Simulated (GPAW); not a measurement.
# Cost against accuracy in the optics of ZrC

Settings are changed, step by step, from a base run on ZrC. The cell comes from an older database entry, whose edges can differ from later determinations, mostly by under a per cent.

Calculated with GPAW 26.7.0; DFT, revPBE, plane-wave PAW (GPAW data sets), scalar-relativistic, RPA, optical limit.

The database entry behind the starting cell differs from later determinations by our own check (an axis about 0.7 % long against later determinations), so it need not match the best structure at ambient conditions.

## Step 1: Set-up

The structure is cubic, space group Fm-3m (No. 225). Conventional cell: a = 4.730 Å, b = 4.730 Å, c = 4.730 Å, α = 90.00°, β = 90.00°, γ = 90.00°. Nearest to Zr lie 6 C at 2.37 Å. Nearest to C lie 6 Zr at 2.37 Å. Farther neighbours are not listed.

## Step 2: Ground state

The self-consistent density comes first; it also tells whether there is a gap, which decides the occupations and the need for a Drude term.

This step: DFT, revPBE, plane-wave PAW (GPAW data sets), scalar-relativistic, ground state (GPAW 26.7.0).

gs.py

```python
from ase import Atoms
from ase.dft.bandgap import bandgap
from gpaw import GPAW, PW, FermiDirac

atoms = Atoms(['Zr', 'C'],
              cell=[[0.00000000, 2.36500000, 2.36500000],
                    [2.36500000, 0.00000000, 2.36500000],
                    [2.36500000, 2.36500000, 0.00000000]],
              scaled_positions=[[0.50000000, 0.50000000, 0.50000000],
                                [0.00000000, 0.00000000, 0.00000000]],
              pbc=[True, True, True])
atoms.calc = GPAW(mode=PW(400), xc='revPBE', kpts={'size': (8, 8, 8), 'gamma': True},
                  occupations=FermiDirac(0.05), maxiter=150, txt='gs.txt')
print('energy (eV)', atoms.get_potential_energy())
print('Fermi level (eV)', atoms.calc.get_fermi_level())
print('valence electrons', atoms.calc.get_number_of_electrons())
print('gap (eV)', bandgap(atoms.calc, output=None)[0])
print('direct gap (eV)', bandgap(atoms.calc, direct=True, output=None)[0])
atoms.calc.write('gs.gpw')
```

The run is started by

```bash
> OMP_NUM_THREADS=1 python gs.py
```

Numbers of over 12 decimals in the logs are rounded to 6 here.

What it wrote:

```text
__  _  _
 | _ |_)|_||  |
 |__||  | ||/\| - 26.7.0

Versions:
  Python: 3.12.14
  ASE:    3.29.0
  Numpy:  2.5.5
  Scipy:  1.18.1
  Libxc:  7.0.0

Input parameters:
  mode=PW(ecut=400.0),
  kpts=MonkhorstPack(size=(8, 8, 8), gamma=True),
  maxiter=150,
  occupations=Occupations(name='fermi-dirac', width=0.05, fixmagmom=False),
  xc=XC(name='revPBE')

Diagonalizing LCAO Hamiltonian
Converting LCAO to pw mode

[...]
| band index |      eig [eV] | occ [0-2] |
|          0 |       -37.908 |     2.000 |
|          1 |       -15.643 |     2.000 |
|          2 |       -15.643 |     2.000 |
[...]
|         12 |        13.054 |     0.000 |
|         13 |        17.366 |     0.000 |

No gap
No difference between direct/indirect transitions

--- standard output ---
energy (eV) -17.510305
Fermi level (eV) 10.265698
valence electrons 16.0
gap (eV) 0.0
direct gap (eV) 0.0
[key lines of the parts left out:]
Converged in 9 steps
Free energy:     -17.511749
dipole moment: (-9.425746, -9.425746, -9.425746)  # |e|*Ang
```

Elapsed: 4.2 s, on 1 thread of Arm Neoverse V2, shared host; peak memory 0.13 GiB.

Numbers from this step:

```
energy       : -17.51 eV
Fermi energy : 10.27 eV
electrons    : 16
```

There are states at the Fermi level within the smearing, so the occupations stay smeared and the carriers get a Drude term.

## Step 3: Bands for the response

The response needs many more empty bands than the density does.

This step: DFT, revPBE, plane-wave PAW (GPAW data sets), scalar-relativistic, bands at fixed density (GPAW 26.7.0).

nscf.py

```python
from ase.dft.bandgap import bandgap
from gpaw import GPAW, FermiDirac

calc = GPAW('gs.gpw').fixed_density(kpts={'size': (16, 16, 16), 'gamma': True}, nbands=30, convergence={'bands': 24},
                                    occupations=FermiDirac(0.05), txt='nscf.txt')
print('gap (eV)', bandgap(calc, output=None)[0])
print('direct gap (eV)', bandgap(calc, direct=True, output=None)[0])
print('top band over the Fermi level (eV)', min(calc.get_eigenvalues(kpt=k)[23] for k in range(len(calc.get_ibz_k_points()))) - calc.get_fermi_level())
calc.write('full.gpw', mode='all')
```

The run is started by

```bash
> OMP_NUM_THREADS=1 python nscf.py
```

What it wrote:

```text
Diagonalizing LCAO Hamiltonian
Converting LCAO to pw mode
convergence criteria:
- Maximum integral of absolute [eigenst]ate change: 4e-08 eV^2 / valence electron
maximum number of iterations: 150

SCF iterations
|iter     |      energy | eigst |  dens |
|iter:   1||             | +2.68 |       |
|iter:   2||             | +0.69 |       |
|iter:   3||             | -0.94 |       |
|iter:   4||             | -2.90 |       |
|iter:   5||             | -4.61 |       |
|iter:   6||             | -6.51 |       |
|iter:   7||             | -7.64c|       |
SCF steps: 7
  __  _  _
 | _ |_)|_||  |
 |__||  | ||/\| - 26.7.0

Versions:
  Python: 3.12.14
  ASE:    3.29.0
  Numpy:  2.5.5
  Scipy:  1.18.1
  Libxc:  7.0.0

Input parameters:
  mode=PW(ecut=400.0),
  convergence={'bands': 24},
  gpts=array([16, 16, 16]),
  kpts=MonkhorstPack(size=(16, 16, 16), gamma=True),
  maxiter=150,
  nbands=30,
  occupations=Occupations(name='fermi-dirac', width=0.05, fixmagmom=False),
  parallel={},
  xc=XC(name='revPBE')

--- standard output ---
gap (eV) 0.0
direct gap (eV) 0.0
top band over the Fermi level (eV) 27.032279
```

Wall time 23 s (1 thread); peak memory 0.18 GiB.

## Step 4: Dielectric function, RPA

Local fields let the induced charge screen the field inside the cell, which as a rule lowers ε, most along directions where the density is uneven.

This step: DFT, revPBE, plane-wave PAW (GPAW data sets), scalar-relativistic, RPA, optical limit (GPAW 26.7.0).

df.py

```python
from gpaw.response.df import DielectricFunction

df = DielectricFunction('full.gpw', frequencies={'type': 'nonlinear', 'domega0': 0.03, 'omega2': 8},
                        ecut=30,
                        eta=0.1,
                        nbands=24,
                        rate=0.03,
                        txt='df.txt')
for direction in ['x']:
    df.get_dielectric_function(xc='RPA', direction=direction, filename=f'df_{direction}.csv')
```

The run is started by

```bash
> OMP_NUM_THREADS=1 python df.py
```

What it wrote:

```text
Using integrator: PointIntegrator
NonLinearFrequencyDescriptor(from 0.000 to 80.325 eV, 520 points)
Nonperiodic BCs:  [False False False]
Using integrator: PointIntegrator
NonLinearFrequencyDescriptor(from 0.000 to 80.325 eV, 520 points)
Nonperiodic BCs:  [False False False]
Using integrator: PointIntegrator

Calculating chi0 body with:
    Ground state adapter containing:
    Number of spins: 1
    Number of kpoints: 4096
    Number of irreducible kpoints: 145
    Number of completely occupied states: 5
    Number of partially occupied states: 9

[...]
Integral kind: spectral function wings

Calculating drude chi0 with:
    Number of frequency points:520
    Plasma frequency decay rate: 0.03 eV

    Ground state adapter containing:
    Number of spins: 1
    Number of kpoints: 4096
    Number of irreducible kpoints: 145
    Number of completely occupied states: 5
    Number of partially occupied states: 9

Symmetries of q_c:
    Direct symmetries (Uq -> q): 48
    Indirect symmetries (TUq -> q): 0
In total 48 allowed symmetries.

145 groups of equivalent kpoints. 96.4599609375% reduction.

Integral kind: intraband
Plasma frequency:
[[3.33+0.j 0.  -0.j 0.  -0.j]
 [0.  -0.j 3.33+0.j 0.  +0.j]
 [0.  -0.j 0.  +0.j 3.33+0.j]]
```

It took 6.9 s on 1 thread; peak memory 0.23 GiB.

The Im ε, E ∥ x has structure finer than the step of the table below, so its rows give means over 0.5 eV, whole bins alone (the curve runs from 0.305 to 15.0 eV). Peaks (eV: height): 0.98: 32.5, 1.63: 19.4, 3.34: 12.6.

Sum at mesh points, not converged in k. The Im ε, E ∥ x by photon energy; means over each step:

```
photon energy (eV)  Im ε, E ∥ x
               1.0         26.5
               1.5         16.4
               2.0         15.3
               2.5         12.5
               3.0         10.1
               3.5         10.7
               4.0         9.59
               4.5         10.2
               5.0         8.36
               5.5         8.62
               6.0         8.85
               6.5         8.38
               7.0         6.56
               7.5         8.34
               8.0         5.74
               8.5         5.45
               9.0         4.72
               9.5         4.99
              10.0         5.11
              10.5         3.67
              11.0         2.24
              11.5         1.70
              12.0         1.28
              12.5         1.34
              13.0         1.29
              13.5         1.36
              14.0         1.25
              14.5         1.09
```

## Step 5: Local-field cutoff, 130 eV

Local fields come from the short-wavelength part of the response; the cutoff sets how many plane waves describe it.

df.py: that of step 4 with these lines changed.

```diff
@@ -3,3 +3,3 @@
 df = DielectricFunction('full.gpw', frequencies={'type': 'nonlinear', 'domega0': 0.03, 'omega2': 8},
-                        ecut=30,
+                        ecut=130,
                         eta=0.1,
```

The run is started by

```bash
> OMP_NUM_THREADS=1 python df.py
```

What it wrote:

```text
Using integrator: PointIntegrator
NonLinearFrequencyDescriptor(from 0.000 to 80.325 eV, 520 points)
Nonperiodic BCs:  [False False False]
Using integrator: PointIntegrator
NonLinearFrequencyDescriptor(from 0.000 to 80.325 eV, 520 points)
Nonperiodic BCs:  [False False False]
Using integrator: PointIntegrator

Calculating chi0 body with:
    Ground state adapter containing:
    Number of spins: 1
    Number of kpoints: 4096
    Number of irreducible kpoints: 145
    Number of completely occupied states: 5
    Number of partially occupied states: 9

[...]
Integral kind: spectral function wings

Calculating drude chi0 with:
    Number of frequency points:520
    Plasma frequency decay rate: 0.03 eV

    Ground state adapter containing:
    Number of spins: 1
    Number of kpoints: 4096
    Number of irreducible kpoints: 145
    Number of completely occupied states: 5
    Number of partially occupied states: 9

Symmetries of q_c:
    Direct symmetries (Uq -> q): 48
    Indirect symmetries (TUq -> q): 0
In total 48 allowed symmetries.

145 groups of equivalent kpoints. 96.4599609375% reduction.

Integral kind: intraband
Plasma frequency:
[[3.33+0.j 0.  -0.j 0.  -0.j]
 [0.  -0.j 3.33+0.j 0.  +0.j]
 [0.  -0.j 0.  +0.j 3.33+0.j]]
```

Wall time 9.3 s (1 thread); peak memory 0.41 GiB.

The Im ε has structure finer than the step of the table below, so its rows give means over 0.25 eV, whole bins alone (the curve runs from 0.305 to 15.0 eV). Peaks (eV: height): base run 0.977: 32.5, 1.626: 19.4, 3.343: 12.6; local-field cutoff, 130 eV 0.977: 32.6, 1.626: 19.5, 3.343: 12.5.

The runs together. The Im ε by photon energy; means over each step:

```
photon energy (eV)  base run  local-field cutoff, 130 eV
              0.50      49.0                        49.0
              0.75      26.3                        26.3
              1.00      29.5                        29.5
              1.25      18.3                        18.4
              1.50      15.9                        16.0
              1.75      16.8                        16.9
              2.00      15.9                        15.9
              2.25      13.5                        13.5
              2.50      13.1                        13.1
              2.75      9.66                        9.63
              3.00      10.2                        10.2
              3.25      11.6                        11.5
              3.50      11.1                        11.0
              3.75      8.58                        8.38
              4.00      9.49                        9.24
              4.25      10.8                        10.5
              4.50      10.2                        9.91
              4.75      9.17                        8.82
              5.00      8.40                        8.04
              5.25      7.90                        7.52
              5.50      9.00                        8.56
              5.75      8.30                        7.79
              6.00      9.00                        8.36
              6.25      9.28                        8.63
              6.50      8.74                        8.20
              6.75      6.41                        5.93
              7.00      6.69                        6.06
              7.25      6.79                        6.06
              7.50      8.59                        7.69
              7.75      8.24                        8.02
              8.00      5.27                        5.13
              8.25      5.25                        4.95
              8.50      5.40                        5.07
              8.75      5.50                        5.25
              9.00      4.58                        4.40
              9.25      4.44                        4.16
              9.50      5.10                        4.82
              9.75      5.34                        5.16
             10.00      5.09                        5.15
             10.25      4.78                        5.10
             10.50      3.66                        4.28
             10.75      2.45                        2.88
             11.00      2.26                        2.57
             11.25      2.07                        2.38
             11.50      1.65                        1.86
             11.75      1.52                        1.66
             12.00      1.24                        1.33
             12.25      1.16                        1.21
             12.50      1.38                        1.41
             12.75      1.37                        1.37
             13.00      1.28                        1.23
             13.25      1.32                        1.26
             13.50      1.39                        1.29
             13.75      1.33                        1.19
             14.00      1.25                        1.17
             14.25      1.16                        1.11
             14.50      1.08                        1.04
             14.75      1.09                        1.06
```

## Step 6: Broadening, 0.5 eV

Only the lines' width or shape changes, not the transitions.

df.py: that of step 5 with these lines changed.

```diff
@@ -3,4 +3,4 @@
 df = DielectricFunction('full.gpw', frequencies={'type': 'nonlinear', 'domega0': 0.03, 'omega2': 8},
-                        ecut=130,
-                        eta=0.1,
+                        ecut=30,
+                        eta=0.5,
                         nbands=24,
```

The run is started by

```bash
> OMP_NUM_THREADS=1 python df.py
```

What it wrote:

```text
Using integrator: PointIntegrator
NonLinearFrequencyDescriptor(from 0.000 to 80.325 eV, 520 points)
Nonperiodic BCs:  [False False False]
Using integrator: PointIntegrator
NonLinearFrequencyDescriptor(from 0.000 to 80.325 eV, 520 points)
Nonperiodic BCs:  [False False False]
Using integrator: PointIntegrator

Calculating chi0 body with:
    Ground state adapter containing:
    Number of spins: 1
    Number of kpoints: 4096
    Number of irreducible kpoints: 145
    Number of completely occupied states: 5
    Number of partially occupied states: 9

[...]
Integral kind: spectral function wings

Calculating drude chi0 with:
    Number of frequency points:520
    Plasma frequency decay rate: 0.03 eV

    Ground state adapter containing:
    Number of spins: 1
    Number of kpoints: 4096
    Number of irreducible kpoints: 145
    Number of completely occupied states: 5
    Number of partially occupied states: 9

Symmetries of q_c:
    Direct symmetries (Uq -> q): 48
    Indirect symmetries (TUq -> q): 0
In total 48 allowed symmetries.

145 groups of equivalent kpoints. 96.4599609375% reduction.

Integral kind: intraband
Plasma frequency:
[[3.33+0.j 0.  -0.j 0.  -0.j]
 [0.  -0.j 3.33+0.j 0.  +0.j]
 [0.  -0.j 0.  +0.j 3.33+0.j]]
```

It took 7 s on 1 thread; peak memory 0.22 GiB.

The Im ε has structure finer than the step of the table below, so its rows give means over 0.5 eV, whole bins alone (the curve runs from 0.305 to 15.0 eV). Peaks (eV: height): base run 0.98: 32.5, 1.63: 19.4, 3.34: 12.6.

The runs together. Im ε against photon energy; means over each step:

```
photon energy (eV)  base run  broadening, 0.5 eV
               1.0      26.5                19.6
               1.5      16.4                15.6
               2.0      15.3                13.5
               2.5      12.5                11.6
               3.0      10.1                10.4
               3.5      10.7                9.83
               4.0      9.59                9.34
               4.5      10.2                9.08
               5.0      8.36                8.44
               5.5      8.62                8.17
               6.0      8.85                8.08
               6.5      8.38                7.59
               7.0      6.56                6.94
               7.5      8.34                6.82
               8.0      5.74                6.02
               8.5      5.45                5.34
               9.0      4.72                4.90
               9.5      4.99                4.68
              10.0      5.11                4.37
              10.5      3.67                3.53
              11.0      2.24                2.65
              11.5      1.70                2.08
              12.0      1.28                1.71
              12.5      1.34                1.55
              13.0      1.29                1.48
              13.5      1.36                1.43
              14.0      1.25                1.35
              14.5      1.09                1.27
```

## Step 7: Tetrahedron sum

Another way to do the sum over the zone.

df.py: that of step 6 with these lines changed.

```diff
@@ -4,4 +4,5 @@
                         ecut=30,
-                        eta=0.5,
+                        eta=0.1,
                         nbands=24,
+                        integrationmode='tetrahedron integration',
                         rate=0.03,
```

The run is started by

```bash
> OMP_NUM_THREADS=1 python df.py
```

What it wrote:

```text
Using integrator: TetrahedronIntegrator
NonLinearFrequencyDescriptor(from 0.000 to 80.325 eV, 520 points)
Nonperiodic BCs:  [False False False]
Using integrator: TetrahedronIntegrator
NonLinearFrequencyDescriptor(from 0.000 to 80.325 eV, 520 points)
Nonperiodic BCs:  [False False False]
Using integrator: TetrahedronIntegrator

Calculating chi0 body with:
    Ground state adapter containing:
    Number of spins: 1
    Number of kpoints: 4096
    Number of irreducible kpoints: 145
    Number of completely occupied states: 5
    Number of partially occupied states: 9

[...]
In total 48 allowed symmetries.

145 groups of equivalent kpoints. 96.4599609375% reduction.

Calculating drude chi0 with:
    Number of frequency points:520
    Plasma frequency decay rate: 0.03 eV

    Ground state adapter containing:
    Number of spins: 1
    Number of kpoints: 4096
    Number of irreducible kpoints: 145
    Number of completely occupied states: 5
    Number of partially occupied states: 9

Symmetries of q_c:
    Direct symmetries (Uq -> q): 48
    Indirect symmetries (TUq -> q): 0
In total 48 allowed symmetries.

145 groups of equivalent kpoints. 96.4599609375% reduction.

Plasma frequency:
[[2.56+0.j 0.  +0.j 0.  +0.j]
 [0.  -0.j 2.56+0.j 0.  +0.j]
 [0.  -0.j 0.  +0.j 2.56+0.j]]
```

Wall time 9.9 s (1 thread); peak memory 0.24 GiB.

The tetrahedron sum gives smoother curves; where it departs from the point sum, at least one of the two isn't converged on this mesh.

The Im ε has structure finer than the step of the table below, so its rows give means over 0.5 eV, whole bins alone (the curve runs from 0.305 to 15.0 eV). Peaks (eV: height): base run 0.98: 32.5, 1.63: 19.4, 3.34: 12.6; tetrahedron sum 0.68: 48.0.

The runs together. The Im ε by photon energy; means over each step:

```
photon energy (eV)  base run  tetrahedron sum
               1.0      26.5             38.9
               1.5      16.4             22.7
               2.0      15.3             17.1
               2.5      12.5             13.5
               3.0      10.1             11.4
               3.5      10.7             10.6
               4.0      9.59             10.3
               4.5      10.2             9.85
               5.0      8.36             9.23
               5.5      8.62             8.69
               6.0      8.85             9.10
               6.5      8.38             8.71
               7.0      6.56             6.67
               7.5      8.34             7.98
               8.0      5.74             5.86
               8.5      5.45             5.34
               9.0      4.72             4.87
               9.5      4.99             4.92
              10.0      5.11             5.60
              10.5      3.67             3.48
              11.0      2.24             2.25
              11.5      1.70             1.76
              12.0      1.28             1.27
              12.5      1.34             1.28
              13.0      1.29             1.35
              13.5      1.36             1.37
              14.0      1.25             1.26
              14.5      1.09             1.14
```

## Step 8: Results

The carriers' damping of 0.03 eV is typed, not computed; it shapes the response at the lowest energies. In this version of GPAW the matrix elements of the optical limit are incomplete, which can lower ε − 1 by up to a tenth where first-row anions or d states rule, and shift it by more in d metals. GPAW's carrier term has the form −ωp²/(ω + i·rate)², which damps like twice the rate and fails at low energy, so the curves leave the lowest energies out. In the base run the sum runs over mesh points 0.14 Å⁻¹ apart with no interpolation, so peaks are partly noise of the mesh, and the Drude plasma energy, a sum over the Fermi surface, isn't converged.

[Machine, clock and banner lines and Python warnings are left out of the logs.]

[Logs are printed without paths, hosts, clocks, repeated set-up lines and the standing remarks that a program may print on its own settings, such as how far it seeks lower states.]

[Hosts, paths, dates, database ids (printed as entryN), source tags and the programs' standing remarks are cut or masked in the printed files.]
